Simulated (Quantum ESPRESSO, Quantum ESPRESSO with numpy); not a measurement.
**Carriers in MoSe2**

The structure is hexagonal, space group P6_3/mmc (No. 194). Conventional cell: a = 3.288 Å, b = 3.288 Å, c = 12.900 Å, α = 90.00°, β = 90.00°, γ = 120.00°. Mo has 6 Se at 2.49 Å nearest. Se has 3 Mo at 2.49 Å nearest. Farther neighbours and most contacts between anions are not listed.

```xyz
6
Lattice="3.2880 0.0000 0.0000 -1.6440 2.8475 0.0000 0.0000 0.0000 12.9000" Properties=species:S:1:pos:R:3 pbc="T T T"
Mo    0.0000    1.8983    3.2250
Mo    1.6440    0.9492    9.6750
Se    0.0000    1.8983    8.0625
Se    1.6440    0.9492    1.6125
Se    0.0000    1.8983   11.2875
Se    1.6440    0.9492    4.8375
```

```yaml
method: DFT PBE, scalar-relativistic, plane waves, PseudoDojo norm-conserving pseudopotentials
program: Quantum ESPRESSO 7.5 and Quantum ESPRESSO with numpy post-processing
settings_of_one_run: cutoff 86 Ry, 9×9×2 k-mesh, fixed occupations, 58 bands
cost: 6 runs, 21 min in all on 4 MPI ranks of Arm Neoverse N1, shared host (the runs of this entry)
notes: The database entry behind the starting cell has ideal inner coordinates that were not refined. Semilocal functionals usually give gaps that are too small, and light masses that are too light along with them. Spin–orbit coupling is left out, which can shift and split bands of the heavier elements.
gap: 0.846 eV, indirect
valence_band_maximum: Γ
conduction_band_minimum: Γ–K at 0.55
electron_masses_m: 0.49, 0.557, 0.821
electron_valleys: 6
hole_masses_m: 0.756, 0.756, 1.29
seebeck_coefficient_at_300_k_n_type_1e19_cm_minus3_x_y_z: -451, -451, -447 µV/K
seebeck_coefficient_at_300_k_p_type_1e19_cm_minus3_x_y_z: 278, 278, 289 µV/K
```

MoSe2 has an indirect gap of 0.85 eV at this level, from Γ to Γ–K at 0.55, with conductivity masses of 0.59 mₑ (from the curvature) for electrons and 0.88 mₑ for holes. The conduction valley is anisotropic: its heaviest mass is 1.7 times its lightest.

[Launcher and loader lines and one remark on files are left out of these logs.]

[Logs are printed without paths, hosts, clocks, repeated set-up lines and the standing remarks that a program may print on its own settings, such as how far it seeks lower states.]

[Hosts, paths, dates, database ids (printed as entryN), source tags and the programs' standing remarks are cut or masked in the printed files.]
